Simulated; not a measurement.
## LaInO3 (Pnma): the dielectric response by several routes

Wanted: ε∞ of LaInO3 (Pnma) from perturbation theory, a sum over states and the RPA step of G0W0, with cost.

Calculated with an electronic-structure code; linear response on r2SCAN, plane waves, PAW.

This is a report of a sequence of runs, with most program output left out.

### 1. Starting point

The structure is orthorhombic, space group Pnma (No. 62). The conventional cell has a = 5.940 Å, b = 8.216 Å, c = 5.723 Å, α = 90.00°, β = 90.00°, γ = 90.00°. Nearest to La lie 8 O at 2.38 to 2.94 Å. In has 6 O at 2.16 to 2.17 Å nearest. O has 2 In at 2.17 Å and 2 La at 2.38 to 2.50 Å nearest. Nearest to O lie 2 In at 2.16 to 2.17 Å and 3 La at 2.40 to 2.94 Å. Farther neighbours and most contacts between anions are not listed.

Geometry: measured cell, ions relaxed with r2SCAN. The runs that relaxed it are not among those shown. Spin-orbit coupling is left out unless a step names it. The default PAW set here is soft_2. Its files were made with PBE.

### 2. Response to a homogeneous field

ε∞ sets how strongly the crystal screens. Perturbation theory gives it with local fields and without a sum over empty bands.

This step: dielectric response by perturbation theory, r2SCAN, plane waves, PAW.

Contents of input.yaml:

```yaml
crystal:
  lattice:
    - [5.9404, 0.0, 0.0]
    - [0.0, 8.2158, 0.0]
    - [0.0, 0.0, 5.7229]
  atoms:
    - { symbol: La, position: [0.9463878522, 0.25, 0.0153056097] }
    - { symbol: La, position: [0.5536121478, 0.75, 0.5153056097] }
    - { symbol: La, position: [0.4463878522, 0.25, 0.4846943903] }
    - { symbol: La, position: [0.0536121478, 0.75, 0.9846943903] }
    - { symbol: In, position: [0.0, 0.0, 0.5] }
    - { symbol: In, position: [0.5, 0.0, 0.0] }
    - { symbol: In, position: [0.5, 0.5, 0.0] }
    - { symbol: In, position: [0.0, 0.5, 0.5] }
    - { symbol: O, position: [0.0443817441, 0.25, 0.6126999622] }
    - { symbol: O, position: [0.4556182559, 0.75, 0.1126999622] }
    - { symbol: O, position: [0.5443817441, 0.25, 0.8873000378] }
    - { symbol: O, position: [0.9556182559, 0.75, 0.3873000378] }
    - { symbol: O, position: [0.1980525852, 0.0593550042, 0.1955759518] }
    - { symbol: O, position: [0.3019474148, 0.9406449958, 0.6955759518] }
    - { symbol: O, position: [0.6980525852, 0.4406449958, 0.3044240482] }
    - { symbol: O, position: [0.8019474148, 0.5593550042, 0.8044240482] }
    - { symbol: O, position: [0.8019474148, 0.9406449958, 0.8044240482] }
    - { symbol: O, position: [0.6980525852, 0.0593550042, 0.3044240482] }
    - { symbol: O, position: [0.3019474148, 0.5593550042, 0.6955759518] }
    - { symbol: O, position: [0.1980525852, 0.4406449958, 0.1955759518] }
kpoints:
  mp_grid: { grid: [4, 4, 4] }
hamiltonian:
  xc: r2scan
scf:
  occupations: { method: fixed }
dielectric: {}
```

On the command line:

```sh
dft run input.yaml --threads 24 --pin off --max-ram 82944MiB --backend cuda --events-out ev --progress --plain --runs-dir out --devices 1 --max-vram 78GiB
```

Elapsed: 32 s, on 1 × NVIDIA GB200 (shared by 2 runs) with 24 threads of Arm Neoverse V2, shared host; peak memory 7.3 GiB.

This step gave:

```
stated error of ε∞ : 0.022
```

One over ε∞ averages 0.22, near the quarter of exact exchange in PBE0.

High-frequency dielectric tensor:

```
4.51 0.00 0.00
0.00 4.38 0.00
0.00 0.00 4.53
```

Born effective charge (e), principal values of the symmetric part by kind of site:

```tsv
atom	atoms with these values	low	middle	high	mean
La1	4	3.86	4.06	4.55	4.16
In5	4	3.17	3.44	3.49	3.37
O9	4	-3.06	-2.54	-2.03	-2.54
O13	8	-2.80	-2.45	-2.22	-2.49
```

In full for O13:

```
-2.67  0.20  0.05
 0.27 -2.35  0.00
 0.02  0.00 -2.45
```

### 3. Independent-particle spectrum

The independent-particle spectrum shows where the oscillator strength lies, before excitons and local fields.

This step: independent-particle optics on r2SCAN, plane waves, PAW.

input.yaml, as its differences from that of step 2:

```diff
@@ -32,2 +32,4 @@
   occupations: { method: fixed }
-dielectric: {}
+  n_extra_bands: 191
+output:
+  optics: { e_range: [0, 25], de: 0.1, sigma: 0.2 }
```

Run time: 23 s. Hardware: 1 × NVIDIA GB200 (shared by 2 runs) with 24 threads; peak memory 9 GiB.

Numbers from this step:

```
ε∞ without local fields (xx, yy, zz)                                   : 4.490, 4.375, 4.514
electrons in the f-sum (xx, yy, zz)                                    : 126.7, 126.9, 127.0
bands in the explicit sum (the static value is completed to all bands) : 275
```

The sum gives ε∞ = 4.49, 4.38 and 4.51 without local fields.

The ε₂ has structure finer than the step of the table below, so its rows give means over 1 eV, whole bins alone (the curve runs from 0 to 25 eV). Peaks (eV: height): xx 7.3: 6.14, 21.2: 2.54; yy 7.6: 5.63, 9.3: 5.18, 21.1: 3.10; zz 7.5: 6.79, 19.7: 2.40, 22.8: 2.04.

Independent particles, no local fields, Gaussian width 0.2 eV. The ε₂ by photon energy; means over each step:

```tsv
photon energy (eV)	xx	yy	zz
3	4.5e-5	1.3e-5	0
4	0.323	0.388	0.264
5	1.31	1.47	1.51
6	4.51	4.28	4.25
7	5.81	4.91	6.10
8	5.40	4.68	5.76
9	4.76	4.54	4.23
10	3.77	4.25	4.20
11	2.92	2.80	2.94
12	1.96	1.87	1.88
13	1.61	1.51	1.43
14	1.66	1.72	1.58
15	1.57	1.50	1.52
16	1.45	1.27	1.49
17	1.44	1.26	1.44
18	1.47	1.52	1.67
19	1.70	1.94	1.93
20	2.29	2.32	2.23
21	2.28	2.95	2.12
22	1.89	2.46	1.68
23	1.74	1.46	1.73
24	1.01	0.833	1.15
```

The loss function has structure finer than the step of the table below, so its rows give means over 1 eV, whole bins alone (the curve runs from 0 to 25 eV). Peaks (eV: height): xx 12.2: 0.592; yy 12.3: 0.621, 24.2: 1.29; zz 12.6: 0.682, 22.3: 0.831.

Independent particles, no local fields, Gaussian width 0.2 eV. Loss function against photon energy; means over each step:

```tsv
photon energy (eV)	xx	yy	zz
3	1.6e-6	0	0
4	0.00817	0.0103	0.00620
5	0.0260	0.0316	0.0302
6	0.0657	0.0756	0.0619
7	0.107	0.115	0.0989
8	0.159	0.177	0.164
9	0.195	0.169	0.212
10	0.267	0.235	0.236
11	0.343	0.363	0.344
12	0.515	0.532	0.541
13	0.513	0.506	0.553
14	0.474	0.434	0.482
15	0.498	0.521	0.466
16	0.465	0.457	0.443
17	0.443	0.376	0.423
18	0.417	0.324	0.374
19	0.342	0.304	0.355
20	0.364	0.302	0.399
21	0.406	0.320	0.451
22	0.530	0.395	0.606
23	0.545	0.560	0.565
24	0.964	1.09	0.861
```

Independent particles, no local fields, Gaussian width 0.2 eV. ε₁ against photon energy:

```tsv
photon energy (eV)	xx	yy	zz
0	4.41	4.30	4.44
1	4.46	4.35	4.49
2	4.64	4.52	4.67
3	5.01	4.89	5.04
4	6.08	5.99	6.07
5	6.75	6.45	6.71
6	6.98	6.02	7.05
7	4.55	4.36	4.90
8	2.23	1.85	1.22
9	1.41	2.77	1.41
10	0.223	0.498	0.299
11	0.0879	-0.0771	-0.193
12	-0.00199	0.107	-0.128
13	0.804	0.842	0.819
14	0.845	1.06	0.862
15	0.829	0.823	0.979
16	1.13	1.11	1.05
17	1.08	1.35	1.12
18	1.13	1.52	1.26
19	1.37	1.65	1.26
20	0.816	1.73	0.681
21	0.790	0.685	0.442
22	-0.0989	-0.445	-0.273
23	-0.554	-0.794	-0.187
24	-0.0421	-0.223	-0.214
25	-0.00833	0.0711	-0.00818
```

### 4. RPA screening from the G0W0 run

G0W0 replaces the xc potential by the self-energy, built once from these orbitals. Only a window of levels is corrected, while the sums run over the empty bands that the input names.

This step: G0W0 on r2SCAN, plane waves, PAW.

input.yaml, as its differences from that of step 3:

```diff
@@ -27,3 +27,3 @@
 kpoints:
-  mp_grid: { grid: [4, 4, 4] }
+  mp_grid: { grid: [2, 2, 2] }
 hamiltonian:
@@ -32,4 +32,7 @@
   occupations: { method: fixed }
-  n_extra_bands: 191
-output:
-  optics: { e_range: [0, 25], de: 0.1, sigma: 0.2 }
+gw:
+  n_empty_bands: 940
+  ecut_chi: 130.0
+  qp_bands: [v4, c4]
+  qp_kpoints: band_edges
+  screening: { model: contour_deformation }
```

The job ended after 18 s (1 × NVIDIA GB200 (shared by 2 runs) with 24 threads; peak memory 4.3 GiB).

Numbers from this step:

| Quantity | Value |
| --- | --- |
| bands summed | 1024 |
| RPA ε∞ on this mesh (eigenvalues) | 4.120, 4.235, 4.342 |
| plane waves in the screening matrix | 951 |
| G0W0 gap on the mesh | 4.528 eV |
| k of the valence top | 0, 0, 0 |
| k of the conduction bottom | 0, 0, 0 |
| starting gap on the mesh | 3.554 eV |
| least direct G0W0 gap on the computed points | 4.528 eV |

The gap on the mesh goes from 3.55 eV to 4.53 eV, a correction of +0.97 eV. Between the two edge states, bare exchange in place of the xc potential would open the gap by 8.58 eV, and correlation takes back 7.60 eV.

Mean over the mesh in bins of 0.25 1/Å. Table of static inverse dielectric function, diagonal by length of q+G:

```tsv
length of q+G (Å⁻¹)	static inverse dielectric function, diagonal
0.49	0.280
0.76	0.331
1.04	0.393
1.25	0.444
1.50	0.502
1.72	0.553
1.99	0.612
2.26	0.664
2.49	0.706
2.76	0.748
3.00	0.781
3.25	0.810
3.51	0.835
3.76	0.857
3.99	0.875
4.25	0.893
4.50	0.908
4.74	0.921
5.00	0.934
5.25	0.945
5.49	0.955
5.74	0.963
```

### 5. The values together

Times are wall times on 1 × NVIDIA GB200 (shared by 2 runs) with 24 threads of Arm Neoverse V2, shared host, good to a factor of about two.

```tsv
method	mesh	ε∞, low	middle	high	mean	time
perturbation theory (local fields and xc kernel)	4×4×4 (response on 144 points)	4.38	4.51	4.53	4.47	32 s
sum over states (no local fields)	4×4×4	4.38	4.49	4.51	4.46	23 s
RPA with local fields, on the GW mesh	2×2×2	4.12	4.23	4.34	4.23	18 s
```

### 6. Summary of results

```
perturbation theory (local fields and xc kernel) : 4.38, 4.51, 4.53
sum over states (no local fields)                : 4.38, 4.49, 4.51
RPA with local fields, on the GW mesh            : 4.12, 4.23, 4.34
```

What this shows: Mean Born effective charge: La1 4.16, In5 3.37, O9 -2.54, O13 -2.49 e. The most distinct maxima of the ε₂ (xx) lie at 7.3 and 21.2 eV, the highest at 7.3 eV. The loss function (xx) has a distinct peak at 12.2 eV. The sum without local fields gives 4.46 in the mean against 4.47 by perturbation theory. The RPA values on the 2×2×2 mesh average 0.95 times those of perturbation theory (means 4.23 and 4.47). Without the xc kernel RPA should lie a little lower, as the mean does. r2SCAN usually puts the gap too low, which tends to raise ε∞. Ions are clamped, so the lattice part of the static constant is not in these numbers.

[Paths, hosts, dates, memory and timing lines, banners, echoed tables and standing remarks are left out of the program output.]

[Logs are printed without paths, hosts, clocks, repeated set-up lines and the standing remarks that a program may print on its own settings, such as how far it seeks lower states.]

[Runs of the session that timed out or met a known fault of the program may be left out.]

[Cells called generated may have been cut or substituted from an entry of the Crystallography Open Database or the Materials Project.]

[Hosts, paths, dates, database ids (printed as entryN), source tags and the programs' standing remarks are cut or masked in the printed files.]
